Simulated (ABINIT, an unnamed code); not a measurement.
**Quasiparticle gap of SnS2 (P-3m1) in ABINIT**

Wanted: ground state, empty states, screening and self-energy for SnS2 (P-3m1).

Calculated with ABINIT 10.8.3; PBE and many-body steps on it, plane waves.

**1. Set-up**

The structure is trigonal, space group P-3m1 (No. 164). The conventional cell has a = 3.646 Å, b = 3.646 Å, c = 5.893 Å, α = 90.00°, β = 90.00°, γ = 120.00°. Sn has 6 S at 2.58 Å nearest. Nearest to S lie 3 Sn at 2.58 Å. Farther neighbours and most contacts between anions are not listed.

 The runs that relaxed it are not among those shown.

**2. Ground state**

This step: ABINIT 10.8.3; DFT, PBE, plane waves, norm-conserving pseudopotentials.

The ground-state density comes first.

run.abi reads:

```
acell 3*1.0 Angstrom
rprim 
  3.645599877581 0.000000028408 0.000000000000
  -1.822799963392 3.157182091815 0.000000000000
  0.000000000000 0.000000000000 5.893400000000
ntypat 2
znucl 50 16
natom 3
typat 1 2 2
xred 
  -0.000000000000 0.000000000000 0.000000000000
  0.333333333333 0.666666666667 0.252241545298
  0.666666666667 0.333333333333 0.747758454702
pp_dirpath "pseudos"
pseudos "Sn.upf, S.upf"
ecut 38
ngkpt 6 6 4
nshiftk 1
shiftk 0 0 0
kptopt 1
chksymbreak 0
nband 22
occopt 1
tolvrs 1e-10
nstep 60
prtwf 0
optforces 0
optstress 0
indata_prefix "in"
outdata_prefix "out"
tmpdata_prefix "tmp"
```

Run with:

```console
$ OMP_NUM_THREADS=1 mpirun -n 8 abinit run.abi > log
```

Numbers of over 12 decimals in the logs are rounded to 6 here.

Log:

```text
.Version 10.8.3 of ABINIT. v10.8.2 released Aug 2026.

 Symmetries : space group P-3 m 1 (#164); Bravais hP (primitive hexag.)
================================================================================
 Values of the parameters that define the memory need of the present run
     intxc =       0    ionmov =       0      iscf =       7    lmnmax =       6
     lnmax =       6     mgfft =      64  mpssoang =       3    mqgrid =    3091
     natom =       3  nloc_mem =       1    nspden =       1   nspinor =       1
    nsppol =       1      nsym =      12    n1xccc =    2501    ntypat =       2
    occopt =       1   xclevel =       2
-    mband =          22        mffmem =           1         mkmem =           3
       mpw =        5155          nfft =      102400          nkpt =          24
================================================================================
  Rough estimation (10% accuracy) of disk space for files :
================================================================================

--------------------------------------------------------------------------------
------------- Echo of variables that govern the present computation ------------
--------------------------------------------------------------------------------
 -outvars: echo values of preprocessed input variables --------
            acell      1.8897261259E+00  1.8897261259E+00  1.8897261259E+00 Bohr

      chksymbreak           0
             ecut      3.80000000E+01 Hartree
-          fftalg         312

              ixc     -101130
              kpt      0.00000000E+00  0.00000000E+00  0.00000000E+00
                       1.66666667E-01  0.00000000E+00  0.00000000E+00
                       3.33333333E-01  0.00000000E+00  0.00000000E+00
                       5.00000000E-01  0.00000000E+00  0.00000000E+00
                       1.66666667E-01  1.66666667E-01  0.00000000E+00
                       3.33333333E-01  1.66666667E-01  0.00000000E+00
                       3.33333333E-01  3.33333333E-01  0.00000000E+00
                       0.00000000E+00  0.00000000E+00  2.50000000E-01
                       1.66666667E-01  0.00000000E+00  2.50000000E-01
   [... 13 further rows ...]
                       3.33333333E-01  1.66666667E-01  5.00000000E-01
                       3.33333333E-01  3.33333333E-01  5.00000000E-01
         kptrlatt        6    0    0      0    6    0      0    0    4
          kptrlen      4.13351120E+01
P           mkmem           3
            natom           3
            nband          22
            ngfft          40      40      64
             nkpt          24
            nstep          60
             nsym          12
           ntypat           2
              occ      2.000000  2.000000  2.000000  2.000000  2.000000  2.000000
                       2.000000  2.000000  2.000000  2.000000  2.000000  2.000000
                       2.000000  2.000000  2.000000  2.000000  2.000000  0.000000
                       0.000000  0.000000  0.000000  0.000000
        optforces           0
        optstress           0
            prtwf           0
            rprim      3.6455998776E+00  2.8408000000E-08  0.0000000000E+00
[...]
spgroup         164

           tolvrs      1.00000000E-10

             xred      0.0000000000E+00  0.0000000000E+00  0.0000000000E+00
[...]
znucl       50.00000   16.00000

================================================================================

 chkinp: Checking input parameters for consistency.

================================================================================
== DATASET  1 ==================================================================
-   mpi_nproc: 8, omp_nthreads: 1 (-1 if OMP is not activated)

--- !DatasetInfo
iteration_state: {dtset: 1, }
dimensions: {natom: 3, nkpt: 24, mband: 22, nsppol: 1, nspinor: 1, nspden: 1, mpw: 5155, }
cutoff_energies: {ecut:  38.0, pawecutdg:  -1.0, }
electrons: {nelect:   3.40000000E+01, charge:   0.00000000E+00, occopt:   1.00000000E+00, tsmear:   1.00000000E-02, }

 Real(R)+Recip(G) space primitive vectors, cartesian coordinates (Bohr,Bohr^-1):
 R(1)=  6.8891853  0.0000001  0.0000000  G(1)=  0.1451550  0.0838053  0.0000000
 R(2)= -3.4445927  5.9662095  0.0000000  G(2)= -0.0000000  0.1676106  0.0000000
 R(3)=  0.0000000  0.0000000 11.1369120  G(3)=  0.0000000  0.0000000  0.0897915
 Unit cell volume ucvol=  4.5775295E+02 bohr^3
 Angles (23,13,12)=  9.00000000E+01  9.00000000E+01  1.20000000E+02 degrees

 getcut: wavevector=  0.0000  0.0000  0.0000  ngfft=  40  40  64
         ecut(hartree)=     38.000   => boxcut(ratio)=   2.07090

--- Pseudopotential description ------------------------------------------------
- Sn Generated using ONCVPSP code by D. R. Hamann
- 50.00000  22.00000  171031                  znucl, zion, pspdat
12 -101130 2 -1 1628                          pspcod,pspxc,lmax,lloc,mmax
     nproj     2     2     2
  pspatm : epsatm=   27.31087254
         --- l  ekb(1:nproj) -->
[...]
pspatm: atomic psp has been read  and splines computed

- S Generated using ONCVPSP code by D. R. Hamann
- 16.00000   6.00000  220131                  znucl, zion, pspdat
12 -101130 2 -1 1148                          pspcod,pspxc,lmax,lloc,mmax
     nproj     2     2     2
  pspatm : epsatm=    9.04179067
         --- l  ekb(1:nproj) -->
[...]
pspatm: atomic psp has been read  and splines computed

   1.54341143E+03                                ecore*ucvol(ha*bohr**3)
--------------------------------------------------------------------------------

_setup2: Arith. and geom. avg. npw (full set) are    5122.229    5122.215

================================================================================

--- !BeginCycle
iteration_state: {dtset: 1, }
solver: {iscf: 7, nstep: 60, nline: 4, wfoptalg: 0, }
tolerances: {tolvrs: 1.00E-10, }

     iter   Etot(hartree)      deltaE(h)  residm     vres2
 ETOT  1  -243.03367148887    -2.430E+02 4.553E-01 2.720E+02
 ETOT  2  -243.60349587741    -5.698E-01 3.481E-02 4.201E+01
 ETOT  3  -243.60903402199    -5.538E-03 3.492E-03 1.025E+00
 ETOT  4  -243.60908801320    -5.399E-05 1.258E-03 1.699E-01
 ETOT  5  -243.60910493004    -1.692E-05 3.111E-03 3.106E-02
 ETOT  6  -243.60911381988    -8.890E-06 2.675E-04 4.745E-03
 ETOT  7  -243.60911404376    -2.239E-07 4.556E-04 1.065E-04
 ETOT  8  -243.60911404805    -4.284E-09 7.664E-05 2.414E-05
 ETOT  9  -243.60911404961    -1.561E-09 5.246E-05 1.370E-07
 ETOT 10  -243.60911404961    -7.475E-12 2.430E-05 3.034E-09
 ETOT 11  -243.60911404963    -1.475E-11 1.167E-05 8.083E-11

 At SCF step   11       vres2   =  8.08E-11 < tolvrs=  1.00E-10 =>converged.

--- !ResultsGS
iteration_state: {dtset: 1, }
comment   : Summary of ground state results
lattice_vectors:
- [  6.8891853,   0.0000001,   0.0000000, ]
- [ -3.4445927,   5.9662095,   0.0000000, ]
- [  0.0000000,   0.0000000,  11.1369120, ]
lattice_lengths: [   6.88919,    6.88919,   11.13691, ]
lattice_angles: [ 90.000,  90.000, 120.000, ] # degrees, (23, 13, 12)
lattice_volume:   4.5775295E+02
convergence: {deltae: -1.475E-11, res2:  8.083E-11, residm:  1.167E-05, diffor:  0.000E+00, }
etotal    :  -2.43609114E+02
entropy   :   0.00000000E+00
fermie    :   1.74424017E-01
cartesian_stress_tensor: null
pressure_GPa: null
xred      :
- [  0.0000E+00,   0.0000E+00,   0.0000E+00, Sn]
- [  3.3333E-01,   6.6667E-01,   2.5224E-01,  S]
- [  6.6667E-01,   3.3333E-01,   7.4776E-01,  S]
cartesian_forces: null
force_length_stats: {min: null, max: null, mean: null, }

 Integrated electronic density in atomic spheres:
 ------------------------------------------------
 Atom  Sphere_radius  Integrated_density
[...]
2        2.00000          3.87993762
    3        2.00000          3.87993762
================================================================================

 ----iterations are completed or convergence reached----

 Mean square residual over all n,k,spin=   69.469E-09; max=  11.668E-06
 reduced coordinates (array xred) for    3 atoms
       0.000000000000      0.000000000000      0.000000000000
       0.333333333333      0.666666666667      0.252241545298
       0.666666666667      0.333333333333      0.747758454702
 rms dE/dt=  0.0000E+00; max dE/dt=  0.0000E+00; dE/dt below (all hartree)
    1       0.000000000000      0.000000000000      0.000000000000
    2       0.000000000000      0.000000000000      0.000000000000
    3       0.000000000000      0.000000000000      0.000000000000

 cartesian coordinates (angstrom) at end:
    1      0.000000     0.000000     0.000000
    2     -1.6401e-08     2.104788     1.486560
    3      1.822800     1.052394     4.406840
 length scales=  1.889726125908  1.889726125908  1.889726125908 bohr
              =  1.000000000000  1.000000000000  1.000000000000 angstroms
 prteigrs : about to open file out_EIG
 Fermi (or HOMO) energy (hartree) =   0.17442   Average Vxc (hartree)=  -0.36157
 Eigenvalues (hartree) for nkpt=  24  k points:
 kpt#   1, nband= 22, wtk=  0.00694, kpt=  0.0000  0.0000  0.0000 (reduced coord)
  -4.56547   -2.94014   -2.94014   -2.93984   -0.59583   -0.59583   -0.59423   -0.59325
  -0.59325   -0.33108   -0.25664   -0.03453    0.15320    0.15320    0.16252    0.16252
   0.17442    0.24517    0.31108    0.37548    0.37548    0.50057
 prteigrs : prtvol=0 or 1, do not print more k-points.

--- !EnergyTerms
iteration_state     : {dtset: 1, }
comment             : Components of total free energy in Hartree
kinetic             :  8.49253377837942E+01
hartree             :  1.00301150375004E+02
xc                  : -3.33328615258505E+01
Ewald energy        : -1.11571466019950E+02
psp_core            :  3.37171267250915E+00
local_psp           : -2.84224220914264E+02
non_local_psp       : -3.07876642087242E+00
total_energy        : -2.43609114049629E+02
total_energy_eV     : -6.62894169544569E+03
band_energy         : -3.28252813623639E+01

== END DATASET(S) ==============================================================
================================================================================

 -outvars: echo values of variables after computation  --------
           etotal     -2.4360911405E+02
            nband          22
             nkpt          24
          spgroup         164
 [... the other variables as echoed above ...]

 Calculation completed.
```

Run time: 15 s. Hardware: 8 MPI ranks of Intel Xeon 6975P-C (Granite Rapids), shared host; peak memory 0.79 GiB.

This step gave:

```
total energy               : -6628.9417 eV
gap                        : 1.448 eV
k of the valence top       : 0, 0, 0
k of the conduction bottom : 0.5, 0, 0.25
least direct gap           : 1.892 eV
```

The gap is indirect, with the least direct gap 0.44 eV higher.

(Part 1 of 3 ends here.)

[Paths, hosts, dates, memory and timing lines, banners, echoed tables and standing remarks are left out of the program output.]

[Logs are printed without paths, hosts, clocks, repeated set-up lines and the standing remarks that a program may print on its own settings, such as how far it seeks lower states.]

[Runs of the session that timed out or met a known fault of the program may be left out.]

[Hosts, paths, dates, database ids (printed as entryN), source tags and the programs' standing remarks are cut or masked in the printed files.]

[G0W0 gaps are taken among the corrected bands and points alone; a level outside them can change the order at an edge.]

[Where the unnamed code stands beside ABINIT at settings called matched, ABINIT's density can come from a denser mesh and the files from another edition; pairs whose starting gaps differed by over 0.03 eV were left out, so agreement reads better than it is.]
